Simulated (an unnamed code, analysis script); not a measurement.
# TlCrO2: anisotropy, cost against accuracy, part 3 of 3

Wanted: the easy axis, the anisotropy energy and the orbital moments of TlCrO2, with the cost of each level.

unnamed code; PBE with U = 3.5 eV on Cr d (ortho-atomic projectors), PAW set soft_1.

So far, largest orbital moment of the d or f shell (μB): step 3 (moments along [001], mesh 4×4×2) 0.0437; step 4 (direction [100]) 0.0412; step 5 (direction [120]) 0.0412; step 6 (k-mesh 6×6×3) 0.0436.

## (7) Force theorem on 6×6×3

Level of this step: unnamed-code DFT, anisotropy from one collinear run by second variation and the force theorem; PBE+U, PAW set soft_1; PAW set soft_1 (unnamed code).

The force theorem adds spin–orbit coupling to the states of one collinear run, with charge and longitudinal magnetisation frozen, and gives all directions at once.

The input, input.yaml:

```yaml
crystal:
  lattice:
    - [3.610625, 0.0, 0.0]
    - [-1.805312, 3.126893, 0.0]
    - [0.0, 0.0, 6.983358]
  atoms:
    - { symbol: Cr, position: [0.0, 0.0, 0.5], spin: 3.34 }
    - { symbol: Tl, position: [0.0, 0.0, 0.0] }
    - { symbol: O, position: [0.66666667, 0.33333333, 0.68330262] }
    - { symbol: O, position: [0.33333333, 0.66666667, 0.31669738] }
magnetization:
  spin_polarized: true
kpoints:
  mp_grid: { grid: [6, 6, 3] }
hamiltonian:
  xc: pbe
  hubbard:
    projectors: ortho-atomic
    sites: [{ species: Cr, l: d, u_eff: 3.5 }]
  pseudopotentials: { kind: paw, paw: { folder: soft_1 } }
scf:
  occupations: { method: fermi_dirac, width: 0.05 }
  max_iter: 120
  convergence: { dr2_threshold: 1.0e-08 }
basis:
  ecutwfc: 420.0
output:
  eigenstates:
    nscf_kmesh: { grid: [6, 6, 3] }
    top_band: c39
    magnetocrystalline_anisotropy:
      directions:
        - [0.0, 0.0, 1.0]
        - [1.0, 0.0, 0.0]
        - [0.0, 1.0, 0.0]
        - [0.707107, 0.0, 0.707107]
checkpoint:
  read: start
```

Command:

```bash
$ dft run input.yaml --threads 1 --pin off --max-ram 2048MiB --backend cpu --events-out ev --progress --plain --runs-dir out
```

Numbers of over 12 decimals in the logs are rounded to 6 here.

Output:

```text
Warning: checkpoint.read: spin seed differs: saved <digest>, current <digest>; the loaded state replaces the seed-built initial guess (but the starting_ns of a DFT+U solve that opens without the state's occupation matrices), so the run may converge into the producing seed's basin, or, where the symmetry group that follows from this deck's starting moments and starting_ns does not hold the saved magnetisation, lose th [...]
[...]
Crystal: 4 atoms, lattice volume = 78.842 Å³
Basis set: ecut = 420 eV, 1535 PW (Γ)
Bands: 26, of which v1, the nominal top of the filled ones, is band 20 counted from 1 (19 counted from 0)
Symmetry: 12 space group operations
[...]
k-points: 17 of 108
[...]
Starting moments: Σ|m| = 3.34 μB on 1 of 4 sites; this step starts from the density that it was given
[...]
iter 1 solved again at ethr=4.92e-8 eV; its pass at ethr=3.10e-3 eV (dr2=1.92e-5 eV) is discarded
SCF iter   1: F=—  HF=-15954.605224 eV  |F-HF|=—  |Δ(HF+E_count)|=         —  Δρ=1.72e-6 (↑1.72e-6 ↓7.97e-7)  dr2=9.21e-10  dr2_m=1.06e-9  M=3.000 μB ∫|m|=4.693 μB  β_m=0.30  ethr=4.92e-8  ⟨swp⟩=3.0  Hψ=5937  notcnv=0
eigensolver tolerance schedule: the retry pair's looser diagonalisation over-reported the residual by 20845.03 of it (diagonalisation noise at 0.49 of the residual, at the tolerance the schedule requests for it); recorded, not acted on — ethr = c·dr2/N_el stays at c = 1.0e-1
[...]
SCF iter   2: F=—  HF=-15954.605222 eV  |F-HF|=—  |Δ(HF+E_count)|=   1.89e-6  Δρ=1.42e-6 (↑1.42e-6 ↓5.87e-7)  dr2=8.08e-10  dr2_m=6.72e-10  M=3.000 μB ∫|m|=4.693 μB  β_m=0.65  ethr=2.36e-12  ⟨swp⟩=5.3  Hψ=2908  notcnv=0
SCF iter   3: F=-15954.605222 eV  HF=-15954.605222 eV  |F-HF|=5.35e-9  |Δ(HF+E_count)|=   1.44e-9  Δρ=1.72e-6 (↑1.72e-6 ↓1.11e-6)  dr2=6.12e-9  dr2_m=2.27e-10  M=3.000 μB ∫|m|=4.693 μB  ethr=2.07e-12  ⟨swp⟩=1.0  Hψ=2552  notcnv=0
SCF 1 converged in 3 iterations: F = -15954.605222 eV  dr2 = 6.12e-9
[...]
NSCF: frozen V_eff on 17 k-points
Magnetocrystalline anisotropy: 0 of 17 k-points coupled
Magnetocrystalline anisotropy: 17 of 17 k-points coupled
SCF converged after 3 iterations
Magnetization: 3.0000 μB (21.0000 up, 18.0000 down)
Absolute magnetization: 4.6922 μB (∫|ρ↑−ρ↓|, with the PAW one-centre terms)
[...]
Per-site moments (μB) at R_I (Å): [(3.344856, 1.009076), (-0.00985775, 1.253672), (-0.398907, 1.009076), (-0.398907, 1.009076)]
Free energy (F): -15954.605222 eV
[...]
Internal energy: -15954.604944 eV  (E = F + TS)
E sigma→0 (E₀):  -15954.605083 eV
Entropy (-TS):   -0.000278 eV (-0.070 meV/atom)
Fermi energy:    5.917710 eV
[...]
--- Band table (eV; the first three rows and the last of 34) ---
  k-point 0 ↑: bands = [... 16 lower, 3.8642, 4.5995, 4.6182, 5.3051, 5.3051, 7.0956, 7.0956, 9.0628, ... 2 higher]
  k-point 1 ↑: bands = [... 16 lower, 3.8495, 4.4695, 5.3337, 5.3337, 5.5603, 7.0827, 7.0827, 7.7870, ... 2 higher]
  k-point 2 ↑: bands = [... 16 lower, 3.7694, 4.1538, 5.0367, 5.2572, 5.5273, 6.5422, 7.0531, 9.7027, ... 2 higher]
  k-point 16 ↓: bands = [... 16 lower, 4.2076, 4.8468, 8.3710, 8.3710, 9.9063, 10.0039, 10.0039, 10.3203, ... 2 higher]
Occupation matrices written to <dir>
```

The job ended after 99 s (1 thread of Arm Neoverse V1, shared host; peak memory 0.37 GiB).

magnetocrystalline_anisotropy.tsv:

```text
# direction_x	direction_y	direction_z	energy_mev	energy_tetrahedra_mev	beyond_first_order_mev	atom_0_mev	atom_1_mev	atom_2_mev	atom_3_mev	orbital_0_along_direction_mub	orbital_1_along_direction_mub	orbital_2_along_direction_mub	orbital_3_along_direction_mub
# format = dft-magnetocrystalline-anisotropy/3
# nscf_kmesh_grid = 6 6 3
# nscf_kmesh_shift = 0 0 0
# n_bands = 59
# occupation_method = fermi_dirac
# smearing_width_ev = 0.05
# xc_rung = gga
# a1_ang = 3.61063 -2.88675e-07 0
# a2_ang = -1.80531 3.12689 0
# a3_ang = 0 0 6.98336
# atom = 0 Cr 0 0 0.5
# atom = 1 Tl 0 0 0
# atom = 2 O 0.666667 0.333333 0.683303
# atom = 3 O 0.333333 0.666667 0.316697
# kernel_functional = own
# kernel_scale = 1.05784
# goldstone_residual = 0.00998273
# bands_end_over_fermi_ev = 30.3788
# easy_direction_run = 0
# easy_direction_tetrahedra = 0
0	0	1	0	0	7.05149e-05	0	0	0	0	-0.045885	-0.00178741	0.00169725	0.00169725
1	0	0	0.0685404	0.0658274	9.10843e-05	0.0755546	-0.00558953	-7.14673e-05	-7.14673e-05	-0.0418105	-0.00171218	0.00113763	0.00113763
0	1	0	0.0685403	0.0658274	9.10845e-05	0.0755546	-0.00558975	-7.14677e-05	-7.14678e-05	-0.0418105	-0.00171218	0.00113763	0.00113763
0.707107	0	0.707107	0.0342693	0.032879	8.43443e-05	0.0377519	-0.00271104	-3.90287e-05	-3.90287e-05	-0.0438478	-0.00174975	0.00141658	0.00141658
```

## (8) Moments along [001], mesh 6×6×3

A narrower smearing tests how far the result hangs on the filling of levels near the Fermi energy.

The input, input.yaml:

```yaml
crystal:
  lattice:
    - [3.610625, 0.0, 0.0]
    - [-1.805312, 3.126893, 0.0]
    - [0.0, 0.0, 6.983358]
  atoms:
    - { symbol: Cr, position: [0.0, 0.0, 0.5], spin: 3.34, spin_axis: [0.0, 0.0, 1.0] }
    - { symbol: Tl, position: [0.0, 0.0, 0.0] }
    - { symbol: O, position: [0.66666667, 0.33333333, 0.68330262] }
    - { symbol: O, position: [0.33333333, 0.66666667, 0.31669738] }
kpoints:
  mp_grid: { grid: [6, 6, 3] }
hamiltonian:
  xc: pbe
  hubbard:
    projectors: ortho-atomic
    sites: [{ species: Cr, l: d, u_eff: 3.5 }]
  pseudopotentials: { kind: paw_fr, paw: { folder: soft_1 } }
scf:
  occupations: { method: fermi_dirac, width: 0.025 }
  max_iter: 120
  convergence: { dr2_threshold: 1.0e-08 }
basis:
  ecutwfc: 420.0
magnetization:
  noncollinear: true
  spin_orbit: true
output:
  hubbard: { sites: [{ species: Cr, l: d }] }
```

Output:

```text
[...]
Crystal: 4 atoms, lattice volume = 78.842 Å³
Basis set: ecut = 420 eV, 1535 PW (Γ)
Bands: 48, of which v1, the nominal top of the filled ones, is band 39 counted from 1 (38 counted from 0)
Symmetry: 6 space group operations + 6 with time reversal
[...]
k-points: 17 of 108 (time reversal used)
Projection manifold: j_resolved (fully-relativistic pseudo-atomic orbitals)
[...]
k-point 2: bands = [... 35 lower, 4.7493, 5.0022, 5.2228, 5.4971, 6.5024, 7.0204, 9.0013, 9.4908, ... 5 higher]
  k-point 16: bands = [... 35 lower, 4.5124, 4.5424, 4.8336, 5.2305, 6.5479, 6.6113, 7.8064, 8.0075, ... 5 higher]
Occupation matrices written to <dir>
--- Occupation matrices: 1 shell (run DFT+U table (ortho-atomic); ε = 6.96e-4) ---
  Cr0 d_3D: site group D3d (-3m)
[...]
[key lines of the parts left out:]
SCF converged after 21 iterations
Magnetization: |M| = 2.9977 μB,  M = (+0.0000, -0.0000, +2.9977) μB
Free energy (F): -15990.449039 eV
Fermi energy:    5.863705 eV
```

The job ended after 55 s (1 thread; peak memory 0.6 GiB).

It ends ferromagnetic, with 3.34 μB on the largest site. The orbital moment of Cr no. 1 has a size of 0.044 μB.

The spin–orbit runs not shown (7) differ from those above in the direction alone.

## (9) Levels side by side

Directions (Cartesian, up to a sign that does not matter): [001] = (0, 0, 1); [100] = (1, 0, 0); [120] = (0, 1, 0); 45 degrees from [001] = (0.707, 0, 0.707).

Energies by direction:

| method | basis | mesh | smearing (eV) | E [001] (meV/cell) | E [100] (meV/cell) | E [120] (meV/cell) | E 45 degrees from [001] (meV/cell) | cost of the runs that converged (core minutes) |
| --- | --- | --- | --- | --- | --- | --- | --- | --- |
| self-consistent | PAW set soft_1 | 4x4x2 | 0.05 | 0 | 0.0778 | 0.0778 | 0.0389 | 2.761 |
| self-consistent | PAW set soft_1 | 6x6x3 | 0.05 | 0 | 0.0571 | 0.0571 | 0.0285 | 6.097 |
| force theorem | PAW set soft_1 | 6x6x3 | 0.05 | 0 | 0.0685 | 0.0685 | 0.0343 | 1.645 |
| self-consistent | PAW set soft_1 | 6x6x3 | 0.025 | 0 | 0.0545 | 0.0545 | 0.0272 | 6.522 |

Atoms are numbered from 1 in the order of the input (the log counts from 0); those that repeat these sizes, with either sign, are left out. Spin and orbital moments of the d and f shells:

| method | basis | mesh | direction | atom | shell spin along it (μB) | orbital moment along it (μB) |
| --- | --- | --- | --- | --- | --- | --- |
| self-consistent | PAW set soft_1 | 4x4x2 | [001] | Cr no. 1 | 3.714 | -0.0437 |
| self-consistent | PAW set soft_1 | 4x4x2 | [100] | Cr no. 1 | 3.714 | -0.0412 |
| self-consistent | PAW set soft_1 | 4x4x2 | [120] | Cr no. 1 | 3.714 | -0.0412 |
| self-consistent | PAW set soft_1 | 4x4x2 | 45 degrees from [001] | Cr no. 1 | 3.714 | -0.0425 |
| self-consistent | PAW set soft_1 | 6x6x3 | [001] | Cr no. 1 | 3.704 | -0.0436 |
| self-consistent | PAW set soft_1 | 6x6x3 | [100] | Cr no. 1 | 3.704 | -0.0406 |
| self-consistent | PAW set soft_1 | 6x6x3 | [120] | Cr no. 1 | 3.704 | -0.0406 |
| self-consistent | PAW set soft_1 | 6x6x3 | 45 degrees from [001] | Cr no. 1 | 3.704 | -0.0421 |

## (10) Results

- easy direction among those tried, spin–orbit part: [001]
- hardest less easiest direction, mesh 6x6x3: 0.0571 meV a cell of 4 atoms
- orbital moment of Cr no. 1 along its axis, moments [001]: -0.0436 μB

The easy direction among those tried is [001], by 0.0571 meV a cell against the hardest one tried, on the mesh 6x6x3. All levels agree on the spin–orbit part's easy direction. E([100]) − E([001]) runs from 0.0545 to 0.0778 meV over the levels, while their cost spans 1.6 to 6.5 core minutes. On the mesh 6x6x3 the force theorem gives 0.0685 meV for E([100]) − E([001]) where self-consistent runs give 0.0571, at 0.27 times their cost. The size of the anisotropy is not settled between the levels. These are free energies at a smearing of 0.05 eV; extrapolated to zero smearing, E([100]) − E([001]) on the finest mesh is 0.0500 meV in place of 0.0571. On Cr no. 1 the orbital moment's part along the typed axis, for moments [001], is opposed to the spin, 1.2 % of it. Under a U each direction can settle in its own orbital filling, and a small difference of fillings would enter these energies unseen. Magnetic dipole terms are not in these energies. Point dipoles of the size of the site spins, for a spherical sample, add -0.044 meV for «[100]», -0.044 meV for «[120]» and -0.022 meV for «45 degrees from [001]» against «[001]», which leaves the lowest direction as it is. All of this holds for the ferromagnetic order, the only one run; whether the real compound orders so, or at all, is not tested, and the easy axis hangs on it.

[Logs and program files are shortened in this print: banners, set-up blocks, solver, clock and traceback lines can be left out without a mark of their own.]

[Logs are printed without paths, hosts, clocks, repeated set-up lines and the standing remarks that a program may print on its own settings, such as how far it seeks lower states.]

[Hosts, paths, dates, database ids (printed as entryN), source tags and the programs' standing remarks are cut or masked in the printed files.]
